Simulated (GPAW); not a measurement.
Consider Cu2GeS3 (Cc).

```xyz
12
Lattice="3.2089 -5.6015 0.0000 3.2089 5.6015 0.0000 -2.1043 0.0000 6.0862" Properties=species:S:1:pos:R:3 pbc="T T T"
Ge    3.2847   -0.9795    2.3079
Ge    2.2326    0.9795    5.3510
Cu    3.2267    2.7789    2.1925
Cu   -0.0158    0.9522    2.1912
Cu    2.1745   -2.7789    5.2356
Cu   -1.0680   -0.9522    5.2343
S     2.1427    0.9216    3.0038
S     1.0906   -0.9216    6.0470
S     1.1381   -4.6556    5.9936
S     2.1903    4.6556    2.9504
S     1.1149    2.7686    6.0084
S     2.1671   -2.7686    2.9653
```

Absorber: atom 1, with 2 S at 2.21 Å, 1 S at 2.32 Å and 1 S at 2.35 Å (distorted tetrahedral, site symmetry 1). Method: GPAW, LDA, excited-electron core hole (neutral cell), 12-atom cell with 6.4 Å between holes, 3×3×3 k points, dipole transitions, Gaussian full width 1.96 eV up to 4 eV, rising linearly to 3.5 eV at 25 eV.

Question: Predict the near-edge structure at the Ge K edge.

Main maxima up to 30 eV above the zero (height): 1.8 eV (2.73), 9.8 eV (0.84), 14.8 eV (0.83) and 28.6 eV (0.78). A K edge sees empty p states on the absorber. 

The Ge K spectrum (energy from the lowest empty level; intensity scaled to a mean of 1 over the first 20 eV; polarised curves are means over the symmetry-equivalent atoms):

| E (eV) | isotropic | ε ∥ x | ε ∥ y | ε ∥ z |
| --- | --- | --- | --- | --- |
| -2.0 | 0.00 | 0.00 | 0.01 | 0.01 |
| -1.4 | 0.03 | 0.01 | 0.03 | 0.04 |
| -0.8 | 0.13 | 0.05 | 0.14 | 0.20 |
| -0.2 | 0.44 | 0.19 | 0.44 | 0.68 |
| 0.4 | 1.10 | 0.57 | 1.08 | 1.66 |
| 1.0 | 2.03 | 1.30 | 2.01 | 2.77 |
| 1.6 | 2.67 | 2.17 | 2.72 | 3.12 |
| 2.2 | 2.60 | 2.64 | 2.68 | 2.49 |
| 2.8 | 2.04 | 2.42 | 2.06 | 1.62 |
| 3.4 | 1.45 | 1.86 | 1.41 | 1.08 |
| 4.0 | 1.09 | 1.39 | 1.04 | 0.83 |
| 4.6 | 0.93 | 1.14 | 0.90 | 0.74 |
| 5.2 | 0.84 | 0.97 | 0.84 | 0.70 |
| 5.8 | 0.74 | 0.81 | 0.75 | 0.65 |
| 6.4 | 0.65 | 0.69 | 0.65 | 0.60 |
| 7.0 | 0.61 | 0.63 | 0.61 | 0.60 |
| 7.6 | 0.64 | 0.64 | 0.64 | 0.64 |
| 8.2 | 0.71 | 0.72 | 0.72 | 0.69 |
| 8.8 | 0.79 | 0.82 | 0.81 | 0.74 |
| 9.4 | 0.83 | 0.88 | 0.84 | 0.78 |
| 10.0 | 0.84 | 0.89 | 0.83 | 0.80 |
| 10.6 | 0.83 | 0.87 | 0.81 | 0.82 |
| 11.2 | 0.83 | 0.84 | 0.82 | 0.84 |
| 11.8 | 0.82 | 0.81 | 0.82 | 0.83 |
| 12.4 | 0.79 | 0.77 | 0.80 | 0.80 |
| 13.0 | 0.77 | 0.75 | 0.78 | 0.78 |
| 13.6 | 0.79 | 0.78 | 0.80 | 0.78 |
| 14.2 | 0.82 | 0.81 | 0.83 | 0.81 |
| 14.8 | 0.83 | 0.82 | 0.84 | 0.84 |
| 15.4 | 0.82 | 0.80 | 0.81 | 0.84 |
| 16.0 | 0.79 | 0.77 | 0.77 | 0.82 |
| 16.6 | 0.76 | 0.75 | 0.76 | 0.77 |
| 17.2 | 0.75 | 0.75 | 0.76 | 0.74 |
| 17.8 | 0.75 | 0.76 | 0.77 | 0.72 |
| 18.4 | 0.73 | 0.74 | 0.76 | 0.71 |
| 19.0 | 0.71 | 0.70 | 0.72 | 0.70 |
| 19.6 | 0.68 | 0.66 | 0.68 | 0.68 |
| 20.2 | 0.65 | 0.64 | 0.65 | 0.66 |
| 20.8 | 0.65 | 0.65 | 0.65 | 0.64 |
| 21.4 | 0.66 | 0.68 | 0.67 | 0.62 |
| 22.0 | 0.67 | 0.72 | 0.69 | 0.60 |
| 22.6 | 0.69 | 0.75 | 0.70 | 0.61 |
| 23.2 | 0.69 | 0.76 | 0.69 | 0.62 |
| 23.8 | 0.69 | 0.75 | 0.67 | 0.65 |
| 24.4 | 0.68 | 0.72 | 0.65 | 0.66 |
| 25.0 | 0.67 | 0.70 | 0.63 | 0.67 |
| 25.6 | 0.66 | 0.68 | 0.63 | 0.68 |
| 26.2 | 0.67 | 0.69 | 0.65 | 0.68 |
| 26.8 | 0.70 | 0.73 | 0.70 | 0.68 |
| 27.4 | 0.74 | 0.78 | 0.75 | 0.69 |
| 28.0 | 0.77 | 0.82 | 0.79 | 0.69 |
| 28.6 | 0.78 | 0.85 | 0.81 | 0.69 |
| 29.2 | 0.77 | 0.84 | 0.80 | 0.68 |
| 29.8 | 0.74 | 0.80 | 0.76 | 0.67 |
| 30.4 | 0.68 | 0.73 | 0.69 | 0.63 |

The script folds with a Gaussian, whereas the core hole's own line is a Lorentzian, so the onset is too steep and the first peak too high. The unit cell's mesh shows no gap over 0.35 eV. That is right for a metallic compound; for a small-gap or correlated insulator it would be the fault of the functional or of the assumed magnetic order, and the hole would be screened too well. The holes are only 6.4 Å apart, so the shape is probably not converged with cell size; no larger cell was run here. The mesh is coarse (0.39 Å⁻¹ between points), so small maxima may be mesh ripples. The structure is a computed Materials Project entry and may be a hypothetical form.

What the underlying runs cost (GPAW, LDA, Cu2GeS3, 12 atoms, k-mesh 3×3×3, cutoff 430 eV), all on 4 MPI ranks of Intel Xeon Platinum 8488C (Sapphire Rapids), shared host:

| run | spectrum's k-mesh | empty bands | core hole | wall time |
| --- | --- | --- | --- | --- |
| SCF | – | – | – | 23 s |
| core-level spectrum | 3×3×3 | 133 | XCH | 58 s |

[Banner, clock and machine lines of the logs are left out without a mark of their own.]

[Logs are printed without paths, hosts, clocks, repeated set-up lines and the standing remarks that a program may print on its own settings, such as how far it seeks lower states.]

[Hosts, paths, dates, database ids (printed as entryN), source tags and the programs' standing remarks are cut or masked in the printed files.]

[Lists of maxima count a maximum above −3 eV only where it reaches 4 % of the highest in the window and stands out from its surroundings by 2 % of it (1.5 % where it reaches 55 %); shoulders and weaker maxima are passed over, and of the rest the first, up to two pre-edge ones and the few strongest are named.]
